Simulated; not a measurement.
# Charge state 0 of Br_F in LiF (Fm-3m)

How does the lattice of LiF (Fm-3m) respond to Br_F at charge 0, and which states lie at the filling edge? The model is a cell of 54 host atoms with 1 F taken out and 1 Br put in.

Program: an electronic-structure code. Level of theory: plane-wave PAW DFT, PBEsol; relaxation and single points of a defect supercell. Results are calculated unless marked as measured.

## 1. The structure

The cell holds 54 atoms: 27 Li, 26 F and 1 Br. Its edges and angles: a = 8.499 Å, b = 8.499 Å, c = 8.499 Å, α = 60.0°, β = 60.0°, γ = 60.0°. It derives from LiF (space group Fm-3m). Nearest the centre at fractional (0.500, 0.500, 0.500): Br28 at 0.00 Å, Li29 at 2.00 Å, Li35 at 2.00 Å, Li51 at 2.00 Å, Li47 at 2.00 Å, Li45 at 2.00 Å, Li33 at 2.00 Å, F12 at 2.83 Å.

As a file:

```xyz
54
Lattice="0.0000 6.0099 6.0099 6.0099 0.0000 6.0099 6.0099 6.0099 0.0000" Properties=species:S:1:pos:R:3 pbc="T T T"
Li    0.0000    0.0000    0.0000
F     2.0033    2.0033    2.0033
Li    2.0033    2.0033    0.0000
F     4.0066    4.0066    2.0033
Li    4.0066    4.0066    0.0000
F     6.0099    6.0099    2.0033
Li    2.0033    0.0000    2.0033
F     4.0066    2.0033    4.0066
Li    4.0066    2.0033    2.0033
F     6.0099    4.0066    4.0066
Li    6.0099    4.0066    2.0033
F     8.0132    6.0099    4.0066
Li    4.0066    0.0000    4.0066
F     6.0099    2.0033    6.0099
Li    6.0099    2.0033    4.0066
F     8.0132    4.0066    6.0099
Li    8.0132    4.0066    4.0066
F    10.0165    6.0099    6.0099
Li    0.0000    2.0033    2.0033
F     2.0033    4.0066    4.0066
Li    2.0033    4.0066    2.0033
F     4.0066    6.0099    4.0066
Li    4.0066    6.0099    2.0033
F     6.0099    8.0132    4.0066
Li    2.0033    2.0033    4.0066
F     4.0066    4.0066    6.0099
Li    4.0066    4.0066    4.0066
Br    6.0099    6.0099    6.0099
Li    6.0099    6.0099    4.0066
F     8.0132    8.0132    6.0099
Li    4.0066    2.0033    6.0099
F     6.0099    4.0066    8.0132
Li    6.0099    4.0066    6.0099
F     8.0132    6.0099    8.0132
Li    8.0132    6.0099    6.0099
F    10.0165    8.0132    8.0132
Li    0.0000    4.0066    4.0066
F     2.0033    6.0099    6.0099
Li    2.0033    6.0099    4.0066
F     4.0066    8.0132    6.0099
Li    4.0066    8.0132    4.0066
F     6.0099   10.0165    6.0099
Li    2.0033    4.0066    6.0099
F     4.0066    6.0099    8.0132
Li    4.0066    6.0099    6.0099
F     6.0099    8.0132    8.0132
Li    6.0099    8.0132    6.0099
F     8.0132   10.0165    8.0132
Li    4.0066    4.0066    8.0132
F     6.0099    6.0099   10.0165
Li    6.0099    6.0099    8.0132
F     8.0132    8.0132   10.0165
Li    8.0132    8.0132    8.0132
F    10.0165   10.0165   10.0165
```

Screening for the image-charge correction: ε∞ = 2.09, ε0 = 9.46, from a response run on this crystal (DFPT, PBEsol) at that run's own cell.

The cell's shortest repeat is 8.5 Å.

## 2. Geometry, PBEsol

Each atom starts 0.05 Å or so off its site in a random direction: a symmetric start keeps its symmetry, and would miss off-centre moves and Jahn–Teller distortions. Forces are taken at one point at (¼, ¼, ¼).

Contents of q0.relax/input.yaml:

```yaml
crystal:
  lattice:
    - [0.0, 2.00329385, 2.00329385]
    - [2.00329385, 0.0, 2.00329385]
    - [2.00329385, 2.00329385, 0.0]
  atoms:
    - { symbol: Li, position: [0.0, 0.0, 0.0] }
    - { symbol: F, position: [0.5, 0.5, 0.5] }
  supercell: [3, 3, 3]
  defects: [{ substitution: { at: 27, symbol: Br } }]
basis:
  ecutwfc: 420
  xc_grid: 2
hamiltonian:
  xc: pbesol
  pseudopotentials: { kind: paw, paw: { folder: soft_1 }, xc_functional: pbe }
kpoints:
  mp_grid: { grid: [1, 1, 1], shift: [0.25, 0.25, 0.25] }
scf:
  occupations: { method: fixed }
  max_iter: 80
output:
  forces: true
  charged_corrections: { epsilon: 2.09, static_epsilon: 9.46 }
relax:
  f_tol: 0.02
  max_steps: 80
  random_displacement: { amplitude: 0.05, seed: 5047 }
checkpoint:
  write: "../q0.relax.run"
  compress: false
  write_wavefunctions: true
  write_every: 100000
```

Run with:

```bash
$ dft run input.yaml --threads 4 --pin off --max-ram 7536MiB --backend cpu --events-out ev --progress --plain --runs-dir out
```

Numbers of over 12 decimals in the logs are rounded to 6 here.

The log of the run:

```text
[... repeated set-up lines and file paths are left out, and long positions are rounded to six places ...]
Engine: dft, aarch64-unknown-linux-gnu
Pseudopotentials: kind: paw
Pseudopotential: Li, paw, valence charge 3, recommended cutoff 420 eV (normal), soft_1/Li.paw
Pseudopotential: F, paw, valence charge 7, recommended cutoff 420 eV (normal), soft_1/F.paw
Pseudopotential: Br, paw, valence charge 7, recommended cutoff 420 eV (normal), soft_1/Br.paw
Functional definition: PBEsol
  exchange = pbesol_x
  correlation = pbesol_c
Crystal: 54 atoms, lattice volume = 434.138 Å³
Basis set: ecut = 420 eV, 8441 PW (Γ), exchange–correlation on 120×120×120 points (8 copies of the dense FFT grid, shifted against one another)
Bands: 189, of which v1, the nominal top of the filled ones, is band 135 counted from 1 (134 counted from 0)
Symmetry: 1 space group operations
k-points: 1
Non-local potential: Li, projectors of the file, l = 0: 3, l = 1: 2, l = 2: 1
Non-local potential: F, projectors of the file, l = 0: 2, l = 1: 2, l = 2: 1
Non-local potential: Br, projectors of the file, l = 0: 2, l = 1: 2, l = 2: 2
PAW form: soft (Blöchl's): semilocal exchange-correlation on the pseudo side does not see the compensation charge
PAW frozen core: F, regenerated for the run's functional, and the local potential with it (the file was generated under x = pbe(κ = 0.804, μ = 0.219515), c = pbe(β = 0.066725))
PAW frozen core: Br, regenerated for the run's functional, and the local potential with it (the file was generated under x = pbe(κ = 0.804, μ = 0.219515), c = pbe(β = 0.066725))
PAW one-centre angular grid: Li, 110 points (default); XC on 64 Gauss nodes
PAW one-centre angular grid: F, 110 points (default); XC on 64 Gauss nodes
PAW one-centre angular grid: Br, 110 points (default); XC on 64 Gauss nodes
Initial density: superposition of atomic densities (chi_scale 0.1, normalization cell, long waves kept (reshape's long-wave potential 0.18 eV rms))
Initial wavefunctions: pseudopotential atomic-orbital guess
Functional: x = pbesol(κ = 0.804, μ = 0.123457), c = pbesol(β = 0.046)
SCF iter   1: F=—  HF=-29107.966918 eV  |F-HF|=—  |Δ(HF+E_count)|=         —  Δρ=6.81e-2  dr2=1.47e1  ethr=3.10e-3  ⟨swp⟩=5.0  Hψ=573  notcnv=0  defer=50
preconditioner: auto → Resta (q_TF=auto, 2.521 Å⁻¹)  ε∞=2.8  [insulator: Δε(μ)=8.212 eV  Ē_g=19.307 eV  n_scr=112 (ndim 8)  ℏωp=26.2 eV  f_vac=0.000  ε∞_Penn≈2.8]
SCF iter   2: F=—  HF=-29107.317570 eV  |F-HF|=—  |Δ(HF+E_count)|=   6.49e-1  Δρ=3.49e-2  dr2=3.65e0  ethr=3.10e-3  ⟨swp⟩=2.0  Hψ=261  notcnv=0  defer=49
SCF iter   3: F=—  HF=-29107.666974 eV  |F-HF|=—  |Δ(HF+E_count)|=   3.49e-1  Δρ=1.38e-2  dr2=6.37e-1  ethr=1.35e-3  ⟨swp⟩=3.0  Hψ=308  notcnv=0  defer=50
SCF iter   4: F=—  HF=-29107.623444 eV  |F-HF|=—  |Δ(HF+E_count)|=   4.35e-2  Δρ=2.47e-3  dr2=1.76e-2  ethr=2.36e-4  ⟨swp⟩=3.0  Hψ=229  notcnv=0  defer=52
SCF iter   5: F=—  HF=-29107.634974 eV  |F-HF|=—  |Δ(HF+E_count)|=   1.15e-2  Δρ=7.77e-4  dr2=1.50e-3  ethr=6.52e-6  ⟨swp⟩=2.0  Hψ=334  notcnv=0  defer=52
SCF iter   6: F=—  HF=-29107.635215 eV  |F-HF|=—  |Δ(HF+E_count)|=   2.41e-4  Δρ=3.07e-4  dr2=2.48e-4  ethr=5.54e-7  ⟨swp⟩=2.0  Hψ=253  notcnv=0  defer=52
SCF iter   7: F=—  HF=-29107.635200 eV  |F-HF|=—  |Δ(HF+E_count)|=   1.58e-5  Δρ=6.29e-5  dr2=1.46e-5  ethr=9.18e-8  ⟨swp⟩=2.0  Hψ=230  notcnv=0  defer=52
SCF iter   8: F=-29107.635202 eV  HF=-29107.635202 eV  |F-HF|=3.57e-7  |Δ(HF+E_count)|=   2.68e-6  Δρ=1.68e-5  dr2=1.02e-6  ethr=3.70e-9  ⟨swp⟩=3.0  Hψ=463  notcnv=0
SCF 1 converged in 8 iterations: F = -29107.635202 eV  dr2 = 1.02e-6
  greatest PAW one-centre occupation: 1.000 electrons in one spin orbital (limit 2), on the Li atom at site 44 (counted from 0), in its partial waves of l = 0
relax step   1: F+E_penalty+E_count = -29107.63520189 eV  Δ(F+E_penalty+E_count) = +0.000e0 eV  max|allowed force component| = 3.912e0 eV/Å  Δτ_max = 0.0000 Å  (8 SCF iters, dr2 threshold 1.00e-5 eV, accepted)
[... the SCF cycles and remarks between the steps are left out from here to the last step ...]
relax step   2: F+E_penalty+E_count = -29109.19411670 eV  Δ(F+E_penalty+E_count) = -1.559e0 eV  max|allowed force component| = 2.115e0 eV/Å  Δτ_max = 0.1132 Å  (5 SCF iters, dr2 threshold 1.00e-4 eV, accepted)
relax step   3: F+E_penalty+E_count = -29110.11310879 eV  Δ(F+E_penalty+E_count) = -9.190e-1 eV  max|allowed force component| = 1.180e-1 eV/Å  Δτ_max = 0.1781 Å  (6 SCF iters, dr2 threshold 1.00e-4 eV, accepted)
relax step   4: F+E_penalty+E_count = -29110.12331819 eV  Δ(F+E_penalty+E_count) = -1.021e-2 eV  max|allowed force component| = 1.818e-2 eV/Å  Δτ_max = 0.0239 Å  (5 SCF iters, dr2 threshold 8.71e-7 eV, accepted)
iter 1 solved again at ethr=1.87e-10 eV; its pass at ethr=3.10e-3 eV (dr2=5.06e-7 eV) is discarded
SCF iter   1: F=—  HF=-29110.123673 eV  |F-HF|=—  |Δ(HF+E_count)|=         —  Δρ=1.29e-5  dr2=5.05e-7  ethr=1.87e-10  ⟨swp⟩=1.0  Hψ=446  notcnv=0  defer=46
SCF iter   2: F=—  HF=-29110.123318 eV  |F-HF|=—  |Δ(HF+E_count)|=   3.55e-4  Δρ=7.00e-6  dr2=1.75e-7  ethr=1.87e-10  ⟨swp⟩=2.0  Hψ=278  notcnv=0  defer=46
SCF iter   3: F=-29110.123318 eV  HF=-29110.123318 eV  |F-HF|=1.25e-8  |Δ(HF+E_count)|=   1.35e-7  Δρ=3.24e-6  dr2=3.33e-8  ethr=3.70e-11  ⟨swp⟩=3.0  Hψ=463  notcnv=0
SCF 5 converged in 3 iterations: F = -29110.123318 eV  dr2 = 3.33e-8
relax step   5: F+E_penalty+E_count = -29110.12331831 eV  Δ(F+E_penalty+E_count) = -1.251e-7 eV  max|allowed force component| = 1.828e-2 eV/Å  Δτ_max = 0.0000 Å  (3 SCF iters, accepted)
NSCF: frozen V_eff on 1 k-points
the band table was solved once a step of the walk had ended and its energy, with any forces and stress, was formed, with the checks that follow a solve (926 applications of the Hamiltonian). They found nothing against the state; [...]
SCF converged after 3 iterations
Free energy (F): -29110.123318 eV
Harris-Foulkes:  -29110.123318 eV  (|F-HF|=1.25e-8)
Internal energy: -29110.123318 eV  (E = F + TS)
E sigma→0 (E₀):  -29110.123318 eV
Fermi energy:    3.177639 eV
--- Per-component energies (eV) ---
  E_band       = -3014.781736
  E_kinetic    = 5776.895266
  E_local      = -17086.431225  (includes V_loc(G=0)·N_el)
  E_nonlocal   = 1809.022079
  E_hartree    = 5924.076123
  E_xc         = -2443.583130
  E_vxc        = -3014.242490  (∫ρ·V_xc dr)
  E_paw        = -8037.303166  (= ΣΔE_a)
  E_vpaw       = -2348.206726  (= ΣTr[D̂ρ^β])
  E_aug_tail   = 0.025648  (compensation charges beyond the density's cutoff)
  E_ewald      = -15054.020694
  E_core_change = 1.195780  (= ΣΔE_core)
  E_smearing   = -0.000000  (= −TS)
  E_closure    = 0.000000  (closes the sum)
  Σ components = -29110.123318   (vs F -29110.123318, Δ=0.00e0)
--- Forces (eV/Å), atoms counted from 1 ---
  atom   1  Li    -0.00065175    -0.00019485     0.00175424
  atom   2  F     -0.00046277     0.00466778     0.00333701
  [... 7 atoms left out ...]
  atom  10  F     -0.00273338    -0.01097540    -0.00768677
  [... 13 atoms left out ...]
  atom  24  F      0.00168563     0.00817476    -0.00793759
  [... 3 atoms left out ...]
  atom  28  Br    -0.00030678    -0.00005376     0.00111977
  atom  29  Li     0.00085280     0.00074434     0.01702091
  [... 2 atoms left out ...]
  atom  32  F     -0.00131660    -0.00929629     0.01414024
  atom  33  Li     0.00082830     0.01634886     0.00039632
  [... 1 atom left out ...]
  atom  35  Li    -0.01827554     0.00042707    -0.00025960
  [... 9 atoms left out ...]
  atom  45  Li     0.01296338     0.00136071    -0.00260488
  [... 1 atom left out ...]
  atom  47  Li    -0.00157796    -0.01609428     0.00023638
  [... 3 atoms left out ...]
  atom  51  Li    -0.00322278     0.00097292    -0.01354387
  [... 3 atoms left out ...]
  max |Σ_I F_I| component: 4.99e-5 eV/Å
--- Band table (eV) ---
  k-point 0: bands = ["-38.8344", "-38.8207", "-38.8183", "-38.8177", [... 181 left out ...] "18.7846", "18.7863", "18.7999", "18.8513"]
--- Relaxed structure (5 steps of the walk, 5 accepted, 0 SCFs on fresh bases) ---
  F+E_penalty+E_count = -29110.12331831 eV   max|allowed force component| = 1.828e-2 eV/Å
  atoms:
    - { symbol: Li, position: [9.24355524054355e-5, -0.000249, 0.000320] }
    - { symbol: F, position: [0.166246, 0.166116, 0.166466] }
    [... 7 atoms left out ...]
    - { symbol: F, position: [0.157728, 0.499697, 0.500284] }
    [... 13 atoms left out ...]
    - { symbol: F, position: [0.500187, 0.157412, 0.842585] }
    [... 3 atoms left out ...]
    - { symbol: Br, position: [0.500036, 0.499732, 0.500334] }
    - { symbol: Li, position: [0.312449, 0.312067, 0.687796] }
    [... 2 atoms left out ...]
    - { symbol: F, position: [0.499916, 0.842107, 0.158132] }
    - { symbol: Li, position: [0.312374, 0.687408, 0.312650] }
    [... 1 atom left out ...]
    - { symbol: Li, position: [0.312250, 0.687492, 0.687906] }
    [... 9 atoms left out ...]
    - { symbol: Li, position: [0.688036, 0.312532, 0.312233] }
    [... 1 atom left out ...]
    - { symbol: Li, position: [0.687801, 0.312229, 0.687872] }
    [... 3 atoms left out ...]
    - { symbol: Li, position: [0.687267, 0.687856, 0.312847] }
    [... 3 atoms left out ...]
```

Run time: 18 s. Hardware: 4 threads of Arm Neoverse V1, shared host; peak memory 0.8 GiB; 65 s of CPU time.

Relaxation path:

| step | energy less that of the first step (eV) | largest force component (eV/Å) |
| --- | --- | --- |
| 1 | 0.0000 | 3.9122 |
| 2 | -1.5589 | 2.1149 |
| 3 | -2.4779 | 0.1180 |
| 4 | -2.4881 | 0.0182 |
| 5 | -2.4881 | 0.0183 |

The atoms that moved most (Å, from the sites as typed, ahead of the random displacement):

| atom | dx | dy | dz | length |
| --- | --- | --- | --- | --- |
| Li29 | -0.001 | 0.000 | -0.253 | 0.253 |
| Li47 | 0.000 | 0.253 | 0.001 | 0.253 |
| Li35 | 0.252 | -0.001 | -0.001 | 0.252 |
| Li45 | -0.252 | 0.000 | 0.004 | 0.252 |
| Li33 | 0.000 | -0.252 | -0.001 | 0.252 |
| Li51 | 0.004 | -0.001 | 0.252 | 0.252 |
| F26 | -0.055 | -0.054 | 0.000 | 0.077 |
| F22 | -0.055 | 0.000 | -0.054 | 0.077 |

The largest force component ends at 0.0183 eV/Å, within the tolerance of 0.02 eV/Å. The energy fell by 2.49 eV, counted from the randomly displaced start.

Neighbours of Br28 at the end:

| atom | distance (Å) |
| --- | --- |
| Li29 | 2.255 |
| Li45 | 2.256 |
| Li47 | 2.256 |
| Li35 | 2.256 |
| Li33 | 2.256 |
| Li51 | 2.256 |
| F24 | 2.909 |
| F32 | 2.909 |
| F12 | 2.909 |
| F40 | 2.910 |
| F44 | 2.910 |
| F10 | 2.910 |
| F22 | 2.910 |
| F30 | 2.910 |
| F46 | 2.910 |
| F16 | 2.910 |

(Continued in part 2 of 2.)

[Logs are printed without paths, hosts, clocks, repeated set-up lines and the standing remarks that a program may print on its own settings, such as how far it seeks lower states.]

[Hosts, paths, dates, database ids (printed as entryN), source tags and the programs' standing remarks are cut or masked in the printed files.]

[A defect's name tells the site on which it was built; relaxed atoms can leave that site.]

[For some hosts the program warned that the k-mesh of the response run may be too coarse for force constants and the static dielectric constant; such warnings are not shown here.]
